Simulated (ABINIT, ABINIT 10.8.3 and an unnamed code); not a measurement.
**CsLiMoO4 (F-43m): one GW calculation in two programs**

Aim: repeat a many-body step on CsLiMoO4 (F-43m) in a second program.

Calculated with ABINIT 10.8.3 and the unnamed code; LDA and many-body steps on it, plane waves.

**1. The structure**

Symmetry: F-43m, No. 216, cubic system. Conventional cell: a = 8.392 Å, b = 8.392 Å, c = 8.392 Å, α = 90.00°, β = 90.00°, γ = 90.00°. Cs has 12 O at 3.49 Å nearest. Nearest to Li lie 4 O at 1.87 Å. Nearest to Mo lie 4 O at 1.76 Å. Nearest to O lie 1 Mo at 1.76 Å and 1 Li at 1.87 Å and 3 Cs at 3.49 Å. Farther neighbours and most contacts between anions are not listed.

The cell and positions are those that the Materials Project relaxed with its own functionals (PBE, PBE+U or r2SCAN), kept fixed. Spin-orbit coupling is left out unless a step names it.

**2. Empty states on the mesh, 2×2×2 mesh, 291 bands**

This step: ABINIT 10.8.3; DFT, LDA, plane waves, norm-conserving pseudopotentials.

The sums over transitions need many empty states on a uniform mesh; this step solves for them.

run.abi

```
acell 3*1.0 Angstrom
rprim 
  0.000000000000 4.196030970000 4.196030970000
  4.196030970000 -0.000000000000 4.196030970000
  4.196030970000 4.196030970000 0.000000000000
ntypat 4
znucl 55 3 42 8
natom 7
typat 1 2 3 4 4 4 4
xred 
  0.750000000000 0.750000000000 0.750000000000
  0.500000000000 0.500000000000 0.500000000000
  0.250000000000 0.250000000000 0.250000000000
  0.886367480000 0.371210840000 0.371210840000
  0.371210840000 0.371210840000 0.886367480000
  0.371210840000 0.886367480000 0.371210840000
  0.371210840000 0.371210840000 0.371210840000
pp_dirpath "pseudos"
pseudos "Cs.upf, Li.upf, Mo.upf, O.upf"
ecut 36
ngkpt 2 2 2
nshiftk 1
shiftk 0 0 0
kptopt 1
chksymbreak 0
iscf -2
irdden 1
istwfk *1
nband 291
nbdbuf 26
tolwfr 1e-09
nstep 60
prtvol 0
indata_prefix "in"
outdata_prefix "out"
tmpdata_prefix "tmp"
```

Launch:

```bash
$ OMP_NUM_THREADS=1 mpirun -n 4 abinit run.abi > log
```

Numbers of over 12 decimals in the logs are rounded to 6 here.

The program printed:

```text
.Version 10.8.3 of ABINIT. v10.8.2 released Aug 2026.

 Symmetries : space group F-4 3 m (#216); Bravais cF (face-center cubic)
[... echo of the input left out ...]
== DATASET  1 ==================================================================
-   mpi_nproc: 4, omp_nthreads: 1 (-1 if OMP is not activated)
-    --> not optimal distribution: autoparal keyword recommended in input file <--

--- !DatasetInfo
iteration_state: {dtset: 1, }
dimensions: {natom: 7, nkpt: 3, mband: 291, nsppol: 1, nspinor: 1, nspden: 1, mpw: 10326, }
cutoff_energies: {ecut:  36.0, pawecutdg:  -1.0, }
[...]
2.78193    2.79857    2.79857    2.79971    2.79971    2.79971    2.80552    2.80552
   2.80552    2.84747    2.86168    2.86169    2.86169    2.86404    2.86405    2.86405
   2.93171    2.93318    2.93867
 prteigrs : prtvol=0 or 1, do not print more k-points.

== END DATASET(S) ==============================================================
================================================================================

 -outvars: echo values of variables after computation  --------
            nband         291
             nkpt           3
          spgroup         216
 [... the other variables as echoed above ...]

 Calculation completed.
```

The job ended after 3 min (4 MPI ranks of Arm Neoverse V1, shared host; peak memory 0.52 GiB).

Numbers from this step:

```yaml
gap: 4.433 eV
k_of_the_valence_top: 0.5, 0, 0
k_of_the_conduction_bottom: 0.5, 0.5, 0
least_direct_gap: 4.493 eV
k_points_computed: 3
lowest_point_of_the_top_converged_band_above_the_valence_top: 74.3421 eV
```

On this mesh the gap is 4.433 eV.

The density comes from a self-consistent run that is not shown.

**3. Screening, 2×2×2 mesh, 122 bands, screening to 114.3 eV**

The RPA dielectric matrix is built and inverted for each q.

This step: RPA screening on LDA, plane waves, norm-conserving pseudopotentials.

Edit run.abi of step 2 so:

```diff
@@ -25,10 +25,11 @@
 chksymbreak 0
-iscf -2
-irdden 1
 istwfk *1
-nband 291
-nbdbuf 26
-tolwfr 1e-09
-nstep 60
-prtvol 0
+occopt 1
+irdwfk 1
+optdriver 3
+nband 122
+ecuteps 4.2
+inclvkb 2
+awtr 1
+symchi 1
 indata_prefix "in"
```

The program printed:

```text
.Version 10.8.3 of ABINIT. v10.8.2 released Aug 2026.

 Symmetries : space group F-4 3 m (#216); Bravais cF (face-center cubic)
[... echo of the input left out ...]
== DATASET  1 ==================================================================
-   mpi_nproc: 4, omp_nthreads: 1 (-1 if OMP is not activated)

--- !DatasetInfo
iteration_state: {dtset: 1, }
dimensions: {natom: 7, nkpt: 3, mband: 122, nsppol: 1, nspinor: 1, nspden: 1, mpw: 10326, }
cutoff_energies: {ecut:  36.0, pawecutdg:  -1.0, }
electrons: {nelect:   5.00000000E+01, charge:   0.00000000E+00, occopt:   1.00000000E+00, tsmear:   1.00000000E-02, }

 SCREENING: Calculation of the susceptibility and dielectric matrices

 Based on a program developped by R.W. Godby, V. Olevano, G. Onida, and L. Reining.
 Incorporated in ABINIT by V. Olevano, G.-M. Rignanese, and M. Torrent.
.Using double precision arithmetic ; gwpc =  8

[... cell and pseudopotentials left out ...]
--------------------------------------------------------------------------------

 ==== K-mesh for the wavefunctions ====
 Number of points in the irreducible wedge :     3
[... list of points left out ...]
 Together with 24 symmetry operations and time-reversal symmetry
 yields     8 points in the full Brillouin Zone.

 ==== Q-mesh for the screening function ====
 Number of points in the irreducible wedge :     3
[... list of points left out ...]
 Together with 24 symmetry operations and time-reversal symmetry
 yields     8 points in the full Brillouin Zone.

 setmesh: FFT mesh size selected  =    45x   45x   45
          total number of points  =        91125

 vcoul_init : cutoff-mode = AUXILIARY_FUNCTION
 q-points for optical limit:   1
     1)      0.000010    0.000020    0.000030

- screening: taking advantage of time-reversal symmetry
- Maximum band index for partially occupied states nbvw = 25
- Remaining bands to be divided among processors   nbcw = 97
- Number of bands treated by each node ~24

 Number of electrons calculated from density =   50.0000; Expected =   50.0000
 average of density, n =  0.050145
 r_s =    1.6823
 omega_plasma =   21.6008 [eV]

 calculating chi0 at frequencies [eV] :
  1    0.000000E+00    0.000000E+00
  2    0.000000E+00    2.160077E+01

--------------------------------------------------------------------------------
  q-point number  1        q = ( 0.000000, 0.000000, 0.000000) [r.l.u.]
--------------------------------------------------------------------------------
[... chi0 elements left out ...]
 For q-point:  0.000010 0.000020 0.000030
  dielectric constant =   2.4829
  dielectric constant without local fields =   3.3158

  Average fulfillment of the sum rule on Im[epsilon] for q-point    1 :     51.01  [%]
[... wings left out ...]
  q-point number  2        q = ( 0.500000, 0.000000, 0.000000) [r.l.u.]
--------------------------------------------------------------------------------
[... chi0 elements left out ...]
  Average fulfillment of the sum rule on Im[epsilon] for q-point    2 :     58.21  [%]

 [... 1 further q-points ...]
```

It took 34 s on 4 MPI ranks; peak memory 1.8 GiB.

This step gave:

| Item | Value |
| --- | --- |
| ε∞ with local fields, on this mesh, along the program's q direction | 2.483 |
| the same without local fields | 3.316 |
| plasma frequency | 21.60 eV |
| plane waves in the screening matrix | 411 |

Local fields lower ε∞ by 25 %. On a Γ-centred mesh this coarse the value itself is usually too large, while a short band sum pulls it down.

**4. ABINIT, norm-conserving, Godby-Needs plasmon pole**

The self-energy is evaluated for the states that the input lists, and the levels follow from it, in one-shot runs by the linearised quasiparticle equation.

This step: G0W0 on LDA, plane waves, norm-conserving pseudopotentials.

Edit run.abi of step 3 so:

```diff
@@ -28,8 +28,19 @@
 irdwfk 1
-optdriver 3
+optdriver 4
 nband 122
+gwcalctyp 0
+ecutsigx 36
+symsigma 1
+nkptgw 3
+kptgw 
+  0.5000000000 0.0000000000 0.0000000000
+  0.5000000000 0.5000000000 0.0000000000
+  0.0000000000 0.0000000000 0.0000000000
+bdgw 
+  23 27
+  24 27
+  23 28
 ecuteps 4.2
-inclvkb 2
-awtr 1
-symchi 1
+irdscr 1
+ppmodel 1
 indata_prefix "in"
```

The program printed:

```text
.Version 10.8.3 of ABINIT. v10.8.2 released Aug 2026.

 Symmetries : space group F-4 3 m (#216); Bravais cF (face-center cubic)
[... echo of the input left out ...]
== DATASET  1 ==================================================================
-   mpi_nproc: 4, omp_nthreads: 1 (-1 if OMP is not activated)

--- !DatasetInfo
iteration_state: {dtset: 1, }
dimensions: {natom: 7, nkpt: 3, mband: 122, nsppol: 1, nspinor: 1, nspden: 1, mpw: 10326, }
cutoff_energies: {ecut:  36.0, pawecutdg:  -1.0, }
electrons: {nelect:   5.00000000E+01, charge:   0.00000000E+00, occopt:   1.00000000E+00, tsmear:   1.00000000E-02, }

 SIGMA: Calculation of the GW corrections

 Based on a program developped by R.W. Godby, V. Olevano, G. Onida, and L. Reining.
 Incorporated in ABINIT by V. Olevano, G.-M. Rignanese, and M. Torrent.
.Using double precision arithmetic ; gwpc =  8

[... cell and pseudopotentials left out ...]
--------------------------------------------------------------------------------

 ==== K-mesh for the wavefunctions ====
 Number of points in the irreducible wedge :     3
[... list of points left out ...]
 Together with 24 symmetry operations and time-reversal symmetry
 yields     8 points in the full Brillouin Zone.

 ==== Q-mesh for screening function ====
 Number of points in the irreducible wedge :     3
[... list of points left out ...]
 Together with 24 symmetry operations and time-reversal symmetry
 yields     8 points in the full Brillouin Zone.

 vcoul_init : cutoff-mode = AUXILIARY_FUNCTION
 q-points for optical limit:   1
     1)      0.000010    0.000020    0.000030
 setmesh: FFT mesh size selected  =    64x   64x   64
          total number of points  =       262144

 Number of electrons calculated from density =   50.0000; Expected =   50.0000
 average of density, n =  0.050145
 r_s =    1.6823
 omega_plasma =   21.6008 [eV]

 === KS Band Gaps ===
  >>>> For spin  1
   Minimum direct gap =   4.4927 [eV], located at k-point      :   0.0000  0.0000  0.0000
   Fundamental gap    =   4.4330 [eV], Top of valence bands at :   0.5000  0.0000  0.0000
                                       Bottom of conduction at :   0.5000  0.5000  0.0000
 SIGMA fundamental parameters:
 PLASMON POLE MODEL  1
 number of plane-waves for SigmaX                10177
 number of plane-waves for SigmaC and W            411
 number of plane-waves for wavefunctions         10177
 number of bands                                   122
 number of independent spin polarizations            1
 number of spinorial components                      1
 number of k-points in IBZ                           3
 number of q-points in IBZ                           3
 number of symmetry operations                      24
 number of k-points in BZ                            8
 number of q-points in BZ                            8
 number of frequencies for dSigma/dE                 9
 frequency step for dSigma/dE [eV]                0.25
 number of omega for Sigma on real axis              0
 max omega for Sigma on real axis  [eV]           0.00
 zcut for avoiding poles [eV]                     0.10

 EPSILON^-1 parameters (SCR file):
 dimension of the eps^-1 matrix on file            411
 dimension of the eps^-1 matrix used               411
 number of plane-waves for wavefunctions         10177
 number of bands                                   122
 number of q-points in IBZ                           3
 number of frequencies                               2
 number of real frequencies                          1
 number of imag frequencies                          1

 matrix elements of self-energy operator (all in [eV])

 Perturbative Calculation

--- !SelfEnergy_ee
iteration_state: {dtset: 1, }
kpoint     : [   0.500,    0.000,    0.000, ]
spin       : 1
KS_gap     :    4.811
QP_gap     :    7.979
Delta_QP_KS:    3.168
data: !SigmaeeData |
     Band     E0 <VxcDFT>   SigX SigC(E0)      Z dSigC/dE  Sig(E)    E-E0       E
       23  -0.533 -18.332 -23.077   4.117   0.776  -0.288 -18.820  -0.488  -1.020
       24  -0.533 -18.332 -23.077   4.117   0.776  -0.288 -18.820  -0.488  -1.020
       25  -0.050 -19.196 -23.868   4.151   0.775  -0.291 -19.599  -0.404  -0.454
       26   4.761 -19.233 -13.701  -2.113   0.809  -0.237 -16.469   2.764   7.525
       27   4.761 -19.233 -13.701  -2.113   0.809  -0.237 -16.469   2.764   7.525

--- !SelfEnergy_ee
iteration_state: {dtset: 1, }
kpoint     : [   0.500,    0.500,    0.000, ]
spin       : 1
KS_gap     :    4.791
QP_gap     :    7.848
Delta_QP_KS:    3.058
data: !SigmaeeData |
     Band     E0 <VxcDFT>   SigX SigC(E0)      Z dSigC/dE  Sig(E)    E-E0       E
       24  -0.408 -18.609 -23.316   4.112   0.777  -0.288 -19.072  -0.462  -0.870
[...]
--- !SelfEnergy_ee
iteration_state: {dtset: 1, }
kpoint     : [   0.000,    0.000,    0.000, ]
spin       : 1
KS_gap     :    4.493
QP_gap     :    6.162
Delta_QP_KS:    1.669
data: !SigmaeeData |
     Band     E0 <VxcDFT>   SigX SigC(E0)      Z dSigC/dE  Sig(E)    E-E0       E
[...]
26   4.438  -6.987  -2.967  -2.585   0.881  -0.134  -5.722   1.265   5.703
       27   4.580 -18.723 -13.157  -2.206   0.812  -0.232 -15.995   2.728   7.308
       28   4.580 -18.723 -13.157  -2.206   0.812  -0.232 -15.995   2.728   7.308

 New Fermi energy :        9.636512E-02 Ha ,    2.622228E+00 eV

 === QP Band Gaps ===
  >>>> For spin  1
   Minimum direct gap =   6.1615 [eV], located at k-point      :   0.0000  0.0000  0.0000
   Fundamental gap    =   6.1562 [eV], Top of valence bands at :   0.5000  0.0000  0.0000
                                       Bottom of conduction at :   0.0000  0.0000  0.0000

== END DATASET(S) ==============================================================
================================================================================

 -outvars: echo values of variables after computation  --------
           etotal      0.0000000000E+00
            nband         122
             nkpt           3
          spgroup         216
 [... the other variables as echoed above ...]

 Calculation completed.
```

It took 21 s on 4 MPI ranks; peak memory 1.3 GiB.

Numbers from this step:

```yaml
g0w0_gap_on_the_points_computed: 6.157 eV
starting_gap_on_the_mesh: 4.433 eV
k_of_the_valence_top: 0.5, 0, 0
k_of_the_conduction_bottom: 0, 0, 0
z_at_the_valence_top: 0.775
z_at_the_conduction_bottom: 0.881
least_direct_g0w0_gap_on_the_computed_points: 6.162 eV
```

The gap on the mesh goes from 4.43 eV to 6.16 eV, a correction of +1.72 eV.

**5. Screening, 2×2×2 mesh, 122 bands, screening to 114.3 eV**

This step: RPA screening on LDA, plane waves, norm-conserving pseudopotentials.

Edit run.abi of step 4 so:

```diff
@@ -28,19 +28,14 @@
 irdwfk 1
-optdriver 4
+optdriver 3
 nband 122
-gwcalctyp 0
-ecutsigx 36
-symsigma 1
-nkptgw 3
-kptgw 
-  0.5000000000 0.0000000000 0.0000000000
-  0.5000000000 0.5000000000 0.0000000000
-  0.0000000000 0.0000000000 0.0000000000
-bdgw 
-  23 27
-  24 27
-  23 28
 ecuteps 4.2
-irdscr 1
-ppmodel 1
+inclvkb 2
+awtr 1
+symchi 1
+gwcalctyp 2
+nfreqre 16
+freqremax 40 eV
+nfreqim 8
+spmeth 1
+nomegasf 120
 indata_prefix "in"
```

The program printed:

```text
.Version 10.8.3 of ABINIT. v10.8.2 released Aug 2026.

 Symmetries : space group F-4 3 m (#216); Bravais cF (face-center cubic)
[... echo of the input left out ...]
== DATASET  1 ==================================================================
-   mpi_nproc: 4, omp_nthreads: 1 (-1 if OMP is not activated)

--- !DatasetInfo
iteration_state: {dtset: 1, }
dimensions: {natom: 7, nkpt: 3, mband: 122, nsppol: 1, nspinor: 1, nspden: 1, mpw: 10326, }
cutoff_energies: {ecut:  36.0, pawecutdg:  -1.0, }
electrons: {nelect:   5.00000000E+01, charge:   0.00000000E+00, occopt:   1.00000000E+00, tsmear:   1.00000000E-02, }

 SCREENING: Calculation of the susceptibility and dielectric matrices

 Based on a program developped by R.W. Godby, V. Olevano, G. Onida, and L. Reining.
 Incorporated in ABINIT by V. Olevano, G.-M. Rignanese, and M. Torrent.
.Using double precision arithmetic ; gwpc =  8

[... cell and pseudopotentials left out ...]
--------------------------------------------------------------------------------

 ==== K-mesh for the wavefunctions ====
 Number of points in the irreducible wedge :     3
[... list of points left out ...]
 Together with 24 symmetry operations and time-reversal symmetry
 yields     8 points in the full Brillouin Zone.

 ==== Q-mesh for the screening function ====
 Number of points in the irreducible wedge :     3
[... list of points left out ...]
 Together with 24 symmetry operations and time-reversal symmetry
 yields     8 points in the full Brillouin Zone.

 setmesh: FFT mesh size selected  =    45x   45x   45
          total number of points  =        91125

 vcoul_init : cutoff-mode = AUXILIARY_FUNCTION
 q-points for optical limit:   1
     1)      0.000010    0.000020    0.000030

- screening: taking advantage of time-reversal symmetry
- Maximum band index for partially occupied states nbvw = 25
- Remaining bands to be divided among processors   nbcw = 97
- Number of bands treated by each node ~24

 Number of electrons calculated from density =   50.0000; Expected =   50.0000
 average of density, n =  0.050145
 r_s =    1.6823
 omega_plasma =   21.6008 [eV]

 calculating chi0 at frequencies [eV] :
  1    0.000000E+00    0.000000E+00
  2    2.666667E+00    0.000000E+00
  3    5.333333E+00    0.000000E+00
[...]
23    0.000000E+00    5.501341E+01
 24    0.000000E+00    7.745948E+01

--------------------------------------------------------------------------------
  q-point number  1        q = ( 0.000000, 0.000000, 0.000000) [r.l.u.]
--------------------------------------------------------------------------------
[... chi0 elements left out ...]
  [... further frequencies ...]

 No. of calculated frequencies >  15, stop printing
 For q-point:  0.000010 0.000020 0.000030
  dielectric constant =   2.4871
  dielectric constant without local fields =   3.3258

  Average fulfillment of the sum rule on Im[epsilon] for q-point    1 :     51.02  [%]
[... wings left out ...]
  q-point number  2        q = ( 0.500000, 0.000000, 0.000000) [r.l.u.]
--------------------------------------------------------------------------------
[... chi0 elements left out ...]
  [... further frequencies ...]

 No. of calculated frequencies >  15, stop printing
  Average fulfillment of the sum rule on Im[epsilon] for q-point    2 :     58.21  [%]

 [... 1 further q-points ...]
```

The job ended after 44 s (4 MPI ranks; peak memory 3 GiB).

Numbers from this step:

| Item | Value |
| --- | --- |
| ε∞ with local fields, on this mesh, along the program's q direction | 2.487 |
| the same without local fields | 3.326 |
| plasma frequency | 21.60 eV |
| plane waves in the screening matrix | 411 |

(Part 1 of 3 ends here.)

[Paths, hosts, dates, memory and timing lines, banners, echoed tables and standing remarks are left out of the program output.]

[Logs are printed without paths, hosts, clocks, repeated set-up lines and the standing remarks that a program may print on its own settings, such as how far it seeks lower states.]

[Runs of the session that timed out or met a known fault of the program may be left out.]

[Hosts, paths, dates, database ids (printed as entryN), source tags and the programs' standing remarks are cut or masked in the printed files.]

[G0W0 gaps are taken among the corrected bands and points alone; a level outside them can change the order at an edge.]

[Where the unnamed code stands beside ABINIT at settings called matched, ABINIT's density can come from a denser mesh and the files from another edition; pairs whose starting gaps differed by over 0.03 eV were left out, so agreement reads better than it is.]
